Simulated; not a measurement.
## N_C (−1) in a 216-atom cell of C (Fd-3m)

Aim: the structure, spin and electronic states of N_C in C (Fd-3m) with charge −1. The model is a cell of 216 host atoms with 1 C taken out and 1 N put in.

Method: plane-wave PAW DFT, PBEsol and HSE06; relaxation and single points of a defect supercell at fixed charge in a uniform background.

### Step 1. Starting point

The cell holds 216 atoms: 215 C and 1 N. Its edges and angles: a = 10.636 Å, b = 10.636 Å, c = 10.636 Å, α = 90.0°, β = 90.0°, γ = 90.0°. It derives from C (space group Fd-3m). Nearest the centre at fractional (0.417, 0.417, 0.417): N109 at 0.00 Å, C106 at 1.54 Å, C108 at 1.54 Å, C107 at 1.54 Å, C105 at 1.54 Å, C40 at 2.51 Å, C86 at 2.51 Å, C39 at 2.51 Å. The cell carries charge −1.

Screening for the image-charge correction: ε∞ = 5.87, ε0 = 5.87, from a response run on this crystal (DFPT, PBEsol) at that run's own cell.

The cell's shortest repeat is 10.6 Å.

### Step 2. Relaxation, PBEsol

Random displacements of about 0.05 Å break the site symmetry at the start, so that the relaxation can reach a distorted minimum if there is one. Forces are taken at one point at (¼, ¼, ¼). The cell holds 1 electron more than the neutral one, with a uniform background that keeps it neutral on the whole.

The input, qm1.relax/input.yaml:

```yaml
crystal:
  lattice:
    - [3.54539144, 0.0, 0.0]
    - [0.0, 3.54539144, 0.0]
    - [0.0, 0.0, 3.54539144]
  atoms:
    - { symbol: C, position: [0.0, 0.0, 0.0] }
    - { symbol: C, position: [0.0, 0.5, 0.5] }
    - { symbol: C, position: [0.5, 0.0, 0.5] }
    - { symbol: C, position: [0.5, 0.5, 0.0] }
    - { symbol: C, position: [0.25, 0.25, 0.25] }
    - { symbol: C, position: [0.25, 0.75, 0.75] }
    - { symbol: C, position: [0.75, 0.25, 0.75] }
    - { symbol: C, position: [0.75, 0.75, 0.25] }
  supercell: [3, 3, 3]
  defects: [{ substitution: { at: 108, symbol: "N" } }]
total_charge: -1
basis:
  ecutwfc: 420
  xc_grid: 2
hamiltonian:
  xc: pbesol
kpoints:
  mp_grid: { grid: [1, 1, 1], shift: [0.25, 0.25, 0.25] }
scf:
  occupations: { method: fixed }
  max_iter: 100
output:
  forces: true
  charged_corrections:
    epsilon: 5.87
    static_epsilon: 5.87
    defect_position: [0.416667, 0.416667, 0.416667]
relax:
  f_tol: 0.02
  max_steps: 60
  random_displacement: { amplitude: 0.05, seed: 11 }
checkpoint:
  write: "../qm1.relax.run"
  compress: false
  write_wavefunctions: true
  write_every: 100000
```

Started as:

```
$ dft run input.yaml --threads 10 --pin off --max-ram 65945MiB --backend cuda --events-out ev --progress --plain --runs-dir out
```

Numbers of over 12 decimals in the logs are rounded to 6 here.

Output:

```text
[... repeated set-up lines and file paths are left out, and long positions are rounded to six places ...]
Engine: dft, x86_64-unknown-linux-gnu
Pseudopotentials: kind: paw
Pseudopotential: C, paw, valence charge 4, recommended cutoff 420 eV (normal), C.paw
Pseudopotential: N, paw, valence charge 5, recommended cutoff 420 eV (normal), N.paw
Functional definition: PBEsol
  exchange = pbesol_x
  correlation = pbesol_c
device memory: the entry about to start is reckoned to put 6.3 GiB on a device that reports 78.6 GiB free
GPU FFT provider: cuFFT
GPU libraries: cuBLAS 13.8.2, cuFFT 12.4.0, cuSOLVER 12.3.4
Crystal: 216 atoms, lattice volume = 1203.251 Å³
Basis set: ecut = 420 eV, 23583 PW (Γ), exchange–correlation on 144×144×144 points (8 copies of the dense FFT grid, shifted against one another)
Bands: 649, of which v1, the nominal top of the filled ones, is band 433 counted from 1 (432 counted from 0)
Symmetry: 1 space group operations
k-points: 1
Non-local potential: C, projectors of the file, l = 0: 2, l = 1: 2, l = 2: 1
Non-local potential: N, projectors of the file, l = 0: 2, l = 1: 2, l = 2: 1
PAW form: soft (Blöchl's): semilocal exchange-correlation on the pseudo side does not see the compensation charge
PAW frozen core: C, regenerated for the run's functional, and the local potential with it (the file was generated under x = pbe(κ = 0.804, μ = 0.219515), c = pbe(β = 0.066725))
PAW frozen core: N, regenerated for the run's functional, and the local potential with it (the file was generated under x = pbe(κ = 0.804, μ = 0.219515), c = pbe(β = 0.066725))
PAW one-centre angular grid: C, 110 points (default); XC on 64 Gauss nodes
PAW one-centre angular grid: N, 110 points (default); XC on 64 Gauss nodes
Initial density: superposition of atomic densities (neutral atoms scaled as one to the charged cell's electrons: chi_scale 0, normalization atom), corrected by the library's trained network
Initial wavefunctions: pseudopotential atomic-orbital guess
GPU buffer pool allocated for 373248 grid points (all kernels)
GPU transforms: local potential and band sums: pruned to the plane-wave sphere, on 72×72×72
Functional: x = pbesol(κ = 0.804, μ = 0.123457), c = pbesol(β = 0.046)
SCF iter   1: F=—  HF=-53378.493711 eV  |F-HF|=—  |Δ(HF+E_count)|=         —  Δρ=9.78e-3  dr2=1.90e0  ethr=1.77e-3  ⟨swp⟩=4.0  Hψ=2176  notcnv=0  defer=207
preconditioner: auto → Resta (q_TF=auto, 2.583 Å⁻¹)  ε∞=4.4  [insulator: Δε(μ)=0.259 eV  Ē_g=17.128 eV  n_scr=364 (ndim 8)  ℏωp=31.5 eV  f_vac=0.000  ε∞_Penn≈4.4]
SCF iter   2: F=—  HF=-53378.176096 eV  |F-HF|=—  |Δ(HF+E_count)|=   3.18e-1  Δρ=4.59e-3  dr2=2.11e-1  ethr=2.19e-4  ⟨swp⟩=2.0  Hψ=1092  notcnv=0  defer=214
SCF iter   3: F=—  HF=-53378.130634 eV  |F-HF|=—  |Δ(HF+E_count)|=   4.55e-2  Δρ=2.24e-3  dr2=5.43e-2  ethr=2.43e-5  ⟨swp⟩=2.0  Hψ=878  notcnv=0  defer=214
SCF iter   4: F=—  HF=-53378.117978 eV  |F-HF|=—  |Δ(HF+E_count)|=   1.27e-2  Δρ=3.37e-4  dr2=1.14e-3  ethr=6.27e-6  ⟨swp⟩=2.0  Hψ=878  notcnv=0  defer=214
SCF iter   5: F=—  HF=-53378.123939 eV  |F-HF|=—  |Δ(HF+E_count)|=   5.96e-3  Δρ=1.23e-4  dr2=1.32e-4  ethr=1.32e-7  ⟨swp⟩=2.0  Hψ=1082  notcnv=0  defer=209
SCF iter   6: F=—  HF=-53378.123983 eV  |F-HF|=—  |Δ(HF+E_count)|=   4.42e-5  Δρ=3.31e-5  dr2=1.28e-5  ethr=1.53e-8  ⟨swp⟩=2.0  Hψ=876  notcnv=0  defer=209
SCF iter   7: F=-53378.123985 eV  HF=-53378.123985 eV  |F-HF|=7.11e-8  |Δ(HF+E_count)|=   1.90e-6  Δρ=6.80e-6  dr2=4.40e-7  ethr=1.15e-9  ⟨swp⟩=3.0  Hψ=1519  notcnv=0
SCF 1 converged in 7 iterations: F = -53378.123985 eV  dr2 = 4.40e-7
  greatest PAW one-centre occupation: 0.816 electrons in one spin orbital (limit 2), on the N atom at site 108 (counted from 0), in its partial waves of l = 0
relax step   1: F+E_penalty+E_count = -53378.12398519 eV  Δ(F+E_penalty+E_count) = +0.000e0 eV  max|allowed force component| = 3.586e0 eV/Å  Δτ_max = 0.0000 Å  (7 SCF iters, dr2 threshold 1.00e-5 eV, accepted)
[... the SCF cycles and remarks between the steps are left out from here to the last step ...]
relax step   2: F+E_penalty+E_count = -53387.74816192 eV  Δ(F+E_penalty+E_count) = -9.624e0 eV  max|allowed force component| = 1.945e0 eV/Å  Δτ_max = 0.0622 Å  (6 SCF iters, dr2 threshold 1.00e-4 eV, accepted)
relax step   3: F+E_penalty+E_count = -53390.06265375 eV  Δ(F+E_penalty+E_count) = -2.314e0 eV  max|allowed force component| = 3.357e-1 eV/Å  Δτ_max = 0.0800 Å  (6 SCF iters, dr2 threshold 1.00e-4 eV, accepted)
relax step   4: F+E_penalty+E_count = -53390.08500959 eV  Δ(F+E_penalty+E_count) = -2.236e-2 eV  max|allowed force component| = 4.658e-1 eV/Å  Δτ_max = 0.0251 Å  (5 SCF iters, dr2 threshold 7.04e-6 eV, accepted)
relax step   5: F+E_penalty+E_count = -53390.14132339 eV  Δ(F+E_penalty+E_count) = -5.631e-2 eV  max|allowed force component| = 3.135e0 eV/Å  Δτ_max = 0.1840 Å  (7 SCF iters, dr2 threshold 1.36e-5 eV, accepted)
relax step   6: F+E_penalty+E_count = -53390.24442713 eV  Δ(F+E_penalty+E_count) = -1.031e-1 eV  max|allowed force component| = 1.525e0 eV/Å  Δτ_max = 0.0993 Å  (6 SCF iters, dr2 threshold 1.00e-4 eV, accepted)
relax step   7: F+E_penalty+E_count = -53391.01807376 eV  Δ(F+E_penalty+E_count) = -7.736e-1 eV  max|allowed force component| = 2.818e0 eV/Å  Δτ_max = 0.1452 Å  (5 SCF iters, dr2 threshold 1.00e-4 eV, accepted)
relax step   8: F+E_penalty+E_count = -53390.67170059 eV  Δ(F+E_penalty+E_count) = +3.464e-1 eV  max|allowed force component| = 3.806e0 eV/Å  Δτ_max = 0.1949 Å  (5 SCF iters, dr2 threshold 1.00e-4 eV, rejected (line search))
relax step   9: F+E_penalty+E_count = -53391.30537115 eV  Δ(F+E_penalty+E_count) = -2.873e-1 eV  max|allowed force component| = 8.000e-1 eV/Å  Δτ_max = 0.0974 Å  (7 SCF iters, accepted)
relax step  10: F+E_penalty+E_count = -53391.32758360 eV  Δ(F+E_penalty+E_count) = -2.221e-2 eV  max|allowed force component| = 1.246e-1 eV/Å  Δτ_max = 0.0273 Å  (4 SCF iters, dr2 threshold 5.16e-5 eV, accepted)
relax step  11: F+E_penalty+E_count = -53391.33037247 eV  Δ(F+E_penalty+E_count) = -2.789e-3 eV  max|allowed force component| = 4.222e-2 eV/Å  Δτ_max = 0.0054 Å  (5 SCF iters, dr2 threshold 9.70e-7 eV, accepted)
SCF iter   1: F=—  HF=-53391.327270 eV  |F-HF|=—  |Δ(HF+E_count)|=         —  Δρ=1.90e-4  dr2=2.50e-4  ethr=2.89e-7  ⟨swp⟩=5.0  Hψ=1207  notcnv=0  defer=214
SCF iter   2: F=—  HF=-53391.327222 eV  |F-HF|=—  |Δ(HF+E_count)|=   4.76e-5  Δρ=9.28e-5  dr2=4.83e-5  ethr=2.88e-8  ⟨swp⟩=2.0  Hψ=705  notcnv=0  defer=204
SCF iter   3: F=—  HF=-53391.331016 eV  |F-HF|=—  |Δ(HF+E_count)|=   3.79e-3  Δρ=1.93e-5  dr2=3.50e-6  ethr=5.58e-9  ⟨swp⟩=2.0  Hψ=877  notcnv=0  defer=204
SCF iter   4: F=—  HF=-53391.331015 eV  |F-HF|=—  |Δ(HF+E_count)|=   7.54e-7  Δρ=4.87e-6  dr2=1.96e-7  ethr=4.04e-10  ⟨swp⟩=3.0  Hψ=880  notcnv=0  defer=204
SCF iter   5: F=-53391.331015 eV  HF=-53391.331015 eV  |F-HF|=9.55e-9  |Δ(HF+E_count)|=   1.98e-8  Δρ=1.45e-6  dr2=2.31e-8  ethr=1.15e-11  ⟨swp⟩=4.0  Hψ=1567  notcnv=0
SCF 12 converged in 5 iterations: F = -53391.331015 eV  dr2 = 2.31e-8
relax step  12: F+E_penalty+E_count = -53391.33101484 eV  Δ(F+E_penalty+E_count) = -6.424e-4 eV  max|allowed force component| = 1.386e-2 eV/Å  Δτ_max = 0.0013 Å  (5 SCF iters, accepted)
NSCF: frozen V_eff on 1 k-points
the band table was solved once a step of the walk had ended and its energy, with any forces and stress, was formed, with the checks that follow a solve (3521 applications of the Hamiltonian). They found nothing against the state; [...]
SCF converged after 5 iterations
Free energy (F): -53391.331015 eV
Harris-Foulkes:  -53391.331015 eV  (|F-HF|=9.55e-9)
Internal energy: -53391.331015 eV  (E = F + TS)
E sigma→0 (E₀):  -53391.331015 eV
Fermi energy:    16.992873 eV
--- Per-component energies (eV) ---
  E_band       = 3896.521842
  E_kinetic    = 20076.144352
  E_local      = -13137.692466  (includes V_loc(G=0)·N_el)
  E_nonlocal   = 5814.736564
  E_hartree    = 2862.522066
  E_xc         = -10506.724560
  E_vxc        = -13087.683797  (∫ρ·V_xc dr)
  E_paw        = -20632.727930  (= ΣΔE_a)
  E_vpaw       = -1494.027903  (= ΣTr[D̂ρ^β])
  E_aug_tail   = 0.001881  (compensation charges beyond the density's cutoff)
  E_ewald      = -37872.155630
  E_core_change = 4.564708  (= ΣΔE_core)
  E_smearing   = -0.000000  (= −TS)
  E_closure    = -0.000000  (closes the sum)
  E_deformation_potential = -21.947134  (in the stress; not in F)
  Σ components = -53391.331015   (vs F -53391.331015, Δ=0.00e0)
--- Forces (eV/Å), atoms counted from 1 ---
  atom   1  C      0.00003295    -0.00092594    -0.00069631
  atom   2  C     -0.00017432    -0.00032337     0.00054142
  [... 13 atoms left out ...]
  atom  16  C      0.00124589    -0.00136714    -0.00064134
  [... 14 atoms left out ...]
  atom  31  C      0.00019313    -0.00125796    -0.00109393
  [... 8 atoms left out ...]
  atom  40  C      0.00014877     0.00165692    -0.00581415
  [... 45 atoms left out ...]
  atom  86  C      0.00077704    -0.00038072    -0.00135850
  [... 1 atom left out ...]
  atom  88  C      0.00551307    -0.00561961    -0.00101331
  [... 16 atoms left out ...]
  atom 105  C     -0.01085110    -0.00105320    -0.00220030
  atom 106  C      0.00156496    -0.00522703    -0.00730826
  atom 107  C      0.00219101    -0.00777956     0.00824238
  atom 108  C     -0.00488602     0.01149564    -0.00172816
  atom 109  N      0.00249209     0.01385980    -0.00596186
  [... 107 atoms left out ...]
  max |Σ_I F_I| component: 3.52e-5 eV/Å
--- Charged-cell corrections in eV (Makov–Payne, q = -1.000 e, ε = 5.870) ---
  F (periodic)     = -53391.331015  (uncorrected; the corrections below are reported, never added to it)
  E_corr1          = +0.327192  (monopole, q²α_M/2εL)
  F Makov-Payne    = -53391.003823  (F + E_corr1; no measured alignment; for a localised charge, not one spread in a band: unchecked)
  no potential alignment in this run, which stands beside a crystal: run the host's input off dft write-host-input, and read the two finished runs by dft place-levels (neither reads a slab, a wire or a sheet, whose cell leaves a vacuum)
--- Band table (eV) ---
  k-point 0: bands = ["-8.0517", "-7.6671", "-7.4809", "-7.4470", [... 641 left out ...] "24.1005", "24.1149", "24.1325", "24.1561"]
--- Relaxed structure (12 steps of the walk, 11 accepted, 0 SCFs on fresh bases) ---
  F+E_penalty+E_count = -53391.33101484 eV   max|allowed force component| = 1.386e-2 eV/Å
  atoms:
    - { symbol: C, position: [-0.000264, -0.000195, 0.000120] }
    - { symbol: C, position: [0.000302, 0.166473, 0.166787] }
    [... 13 atoms left out ...]
    - { symbol: C, position: [0.251911, 0.251528, 0.417282] }
    [... 14 atoms left out ...]
    - { symbol: C, position: [0.251917, 0.416967, 0.251848] }
    [... 8 atoms left out ...]
    - { symbol: C, position: [0.247751, 0.584829, 0.420760] }
    [... 45 atoms left out ...]
    - { symbol: C, position: [0.415877, 0.251468, 0.581143] }
    [... 1 atom left out ...]
    - { symbol: C, position: [0.586072, 0.246675, 0.415799] }
    [... 16 atoms left out ...]
    - { symbol: C, position: [0.338763, 0.330899, 0.331225] }
    - { symbol: C, position: [0.316979, 0.515116, 0.515437] }
    - { symbol: C, position: [0.502054, 0.330825, 0.494208] }
    - { symbol: C, position: [0.502067, 0.493869, 0.331137] }
    - { symbol: N, position: [0.434825, 0.398420, 0.398773] }
    [... 107 atoms left out ...]
```

It took 20 s on 1 × NVIDIA H100 80GB HBM3 with 10 threads of AMD EPYC 7R13 (Zen 3), shared host; peak memory 2 GiB; 63 s of CPU time.

Relaxation path:

| step | energy less that of the first step (eV) | largest force component (eV/Å) |
| --- | --- | --- |
| 1 | 0.0000 | 3.5856 |
| 2 | -9.6242 | 1.9451 |
| 3 | -11.9387 | 0.3357 |
| 4 | -11.9610 | 0.4658 |
| 5 | -12.0173 | 3.1349 |
| 6 | -12.1204 | 1.5250 |
| 7 | -12.8941 | 2.8176 |
| 8 | -12.5477 | 3.8063 |
| 9 | -13.1814 | 0.8000 |
| 10 | -13.2036 | 0.1246 |
| 11 | -13.2064 | 0.0422 |
| 12 | -13.2070 | 0.0139 |

Relaxation step 8 was tried and not accepted.

The atoms that moved most (Å, from the sites as typed, ahead of the random displacement, the mean shift of all atoms taken out):

| atom | dx | dy | dz | length |
| --- | --- | --- | --- | --- |
| N109 | 0.196 | -0.191 | -0.190 | 0.334 |
| C106 | -0.171 | 0.164 | 0.164 | 0.288 |
| C108 | 0.025 | -0.062 | -0.023 | 0.071 |
| C107 | 0.025 | -0.023 | -0.062 | 0.071 |
| C105 | 0.061 | -0.023 | -0.023 | 0.069 |
| C40 | -0.021 | 0.019 | 0.043 | 0.052 |
| C110 | -0.044 | 0.019 | 0.019 | 0.052 |
| C39 | -0.021 | 0.043 | 0.019 | 0.052 |

The largest force component ends at 0.0139 eV/Å, within the tolerance of 0.02 eV/Å. The energy fell by 13.21 eV, counted from the randomly displaced start.

Neighbours of N109 at the end:

| atom | distance (Å) |
| --- | --- |
| C107 | 1.435 |
| C108 | 1.435 |
| C105 | 1.441 |
| C106 | 2.157 |
| C88 | 2.286 |
| C103 | 2.287 |
| C78 | 2.290 |
| C111 | 2.496 |
| C112 | 2.497 |
| C86 | 2.499 |
| C102 | 2.500 |
| C16 | 2.503 |
| C31 | 2.503 |

Among the bonds that opened: C106–N109 1.54 to 2.16 Å.

### Step 3. Levels and charges at this geometry

The relaxed structure is kept and the sampling changed to a 2×2×2 shifted mesh. This run also reports how far each state near the gap is spread.

The sampling is now a 2×2×2 shifted mesh.

The input, qm1.semi/input.yaml:

```yaml
crystal:
  checkpoint: "../qm1.relax.run"
  host: checkpoint
total_charge: -1
basis:
  ecutwfc: 420
  xc_grid: 2
hamiltonian:
  xc: pbesol
kpoints:
  mp_grid: { grid: [2, 2, 2], shift: [0.5, 0.5, 0.5] }
scf:
  occupations: { method: fixed }
  max_iter: 100
output:
  forces: true
  charged_corrections:
    epsilon: 5.87
    static_epsilon: 5.87
    defect_position: [0.416667, 0.416667, 0.416667]
  eigenvalues: true
  eigenstates: { localisation: true }
  populations: true
checkpoint:
  read: "../qm1.relax.run"
  write: "../qm1.semi.run"
  compress: false
  write_wavefunctions: false
  write_every: 100000
```

Output:

```text
[...]
crystal.checkpoint: the structure is that of <dir>, a `relax` run, at its step 12: its result, under pbesol at a charge of -1 e; 216 atoms read, 0 with a starting moment; crystal.structure_sha256 for this input is
[...]
GPU FFT provider: cuFFT
GPU libraries: cuBLAS 13.8.2, cuFFT 12.4.0, cuSOLVER 12.3.4
Crystal: 216 atoms, lattice volume = 1203.251 Å³
Basis set: ecut = 420 eV, 23583 PW (Γ), exchange–correlation on 144×144×144 points (8 copies of the dense FFT grid, shifted against one another)
Bands: 649, of which v1, the nominal top of the filled ones, is band 433 counted from 1 (432 counted from 0)
Symmetry: 1 space group operations
[...]
k-points: 4 of 8 (time reversal used)
[...]
GPU buffer pool allocated for 373248 grid points (all kernels)
[...]
iter 1 solved again at ethr=4.25e-7 eV; its pass at ethr=3.10e-3 eV (dr2=3.68e-3 eV) is discarded
[...]
SCF iter   6: F=-53391.305676 eV  HF=-53391.305676 eV  |F-HF|=9.75e-10  |Δ(HF+E_count)|=   3.24e-8  Δρ=5.72e-7  dr2=3.18e-9  ethr=1.15e-11  ⟨swp⟩=15.8  Hψ=15008  notcnv=0
SCF 1 converged in 6 iterations: F = -53391.305676 eV  dr2 = 3.18e-9
[...]
SCF converged after 6 iterations
Free energy (F): -53391.305676 eV
[...]
Internal energy: -53391.305676 eV  (E = F + TS)
E sigma→0 (E₀):  -53391.305676 eV
Fermi energy:    17.059007 eV
[...]
--- Forces (eV/Å), atoms counted from 1 ---
  atom   1  C      0.00721277     0.00790927     0.00813978
  atom   2  C      0.00421262     0.00687855     0.00773768
  [... 28 atoms left out ...]
  atom  31  C     -0.01043507    -0.01408198    -0.01669473
  [... 54 atoms left out ...]
  atom  86  C     -0.00657819    -0.01231112    -0.00700214
  [... 15 atoms left out ...]
  atom 102  C     -0.00392948    -0.00972549    -0.00899987
  [... 2 atoms left out ...]
  atom 105  C      0.07414420     0.03140805     0.03030899
  atom 106  C      0.14040736     0.10094677     0.09891910
  atom 107  C     -0.00086587    -0.00758015     0.03710813
  atom 108  C     -0.00796005     0.04037600    -0.00155100
  atom 109  N     -0.10810820    -0.09169744    -0.11150896
  [... 1 atom left out ...]
  atom 111  C     -0.00396498     0.00442669    -0.00806963
  atom 112  C     -0.00700067    -0.01216356     0.00258653
  [... 104 atoms left out ...]
  max |Σ_I F_I| component: 1.31e-5 eV/Å
--- Charged-cell corrections in eV (Makov–Payne, q = -1.000 e, ε = 5.870) ---
[...]
E_corr1          = +0.327192  (monopole, q²α_M/2εL)
[...]
--- Band table (eV) ---
[...]
[... further k-points left out ...]
--- Löwdin populations: 216 sites ---
  site symbol       q [e]
     0      C      3.9904
     1      C      3.9909
  [... 28 atoms left out ...]
    30      C      3.9900
  [... 54 atoms left out ...]
    85      C      3.9901
  [... 15 atoms left out ...]
   101      C      3.9901
  [... 2 atoms left out ...]
   104      C      3.8964
   105      C      4.2799
   106      C      3.8961
   107      C      3.8962
   108      N      5.1367
  [... 1 atom left out ...]
   110      C      3.9900
   111      C      3.9900
  [... 104 atoms left out ...]
  spilling = 0.003342 (of n_electrons = 866.000000)
```

The job ended after 9.5 s (1 × NVIDIA H100 80GB HBM3 with 10 threads; peak memory 3.4 GiB; 56 s of CPU time).

The column dr2 measures how far the density is from self-consistency, as an energy; F and HF (Harris–Foulkes) agree once it is small.

Under PBEsol at a 2×2×2 shifted mesh the largest force component on this structure is 0.14 eV/Å, so it isn't at rest in these settings.

States next to the filling edge at the first k-point, on the run's own zero (eigenstates.tsv). The participation number counts the atoms that a state is spread over, of 216; bands count from 0.

| spin | band | energy (eV) | occupation | participation | largest share on | share |
| --- | --- | --- | --- | --- | --- | --- |
| both | 427 | 12.687 | 2.00 | 144.5 | C141 | 0.02 |
| both | 428 | 12.713 | 2.00 | 176.8 | C39 | 0.01 |
| both | 429 | 12.977 | 2.00 | 91.2 | N109 | 0.08 |
| both | 430 | 13.251 | 2.00 | 209.4 | C116 | 0.01 |
| both | 431 | 13.533 | 2.00 | 26.4 | N109 | 0.17 |
| both | 432 | 17.003 | 2.00 | 6.1 | C106 | 0.38 |
| both | 433 | 18.099 | 0.00 | 206.7 | C146 | 0.01 |
| both | 434 | 18.109 | 0.00 | 198.5 | C147 | 0.01 |
| both | 435 | 18.138 | 0.00 | 204.1 | C149 | 0.01 |
| both | 436 | 18.217 | 0.00 | 170.7 | C165 | 0.01 |
| both | 437 | 18.233 | 0.00 | 183.1 | C167 | 0.01 |

Under PBEsol at the first k-point of a 2×2×2 shifted mesh, the highest filled state is spread over 6 of 216 atoms, and the lowest empty one, 1.10 eV above it, is spread over 207 of 216 atoms.

Löwdin populations of the atoms near the centre, and their excess over far atoms of the same element, which can also hold differences between inequivalent host sites (the log counts sites from 0):

| atom | distance from the centre (Å) | electrons | excess |
| --- | --- | --- | --- |
| N109 | 0.33 | 5.137 | - |
| C108 | 1.53 | 3.896 | -0.094 |
| C107 | 1.53 | 3.896 | -0.094 |
| C105 | 1.53 | 3.896 | -0.094 |
| C106 | 1.82 | 4.280 | 0.290 |
| C112 | 2.47 | 3.990 | 0.000 |
| C102 | 2.47 | 3.990 | 0.000 |
| C111 | 2.48 | 3.990 | 0.000 |

(Continued in part 2 of 2.)

[Logs are printed without paths, hosts, clocks, repeated set-up lines and the standing remarks that a program may print on its own settings, such as how far it seeks lower states.]

[Hosts, paths, dates, database ids (printed as entryN), source tags and the programs' standing remarks are cut or masked in the printed files.]

[A defect's name tells the site on which it was built; relaxed atoms can leave that site.]

[For some hosts the program warned that the k-mesh of the response run may be too coarse for force constants and the static dielectric constant; such warnings are not shown here.]
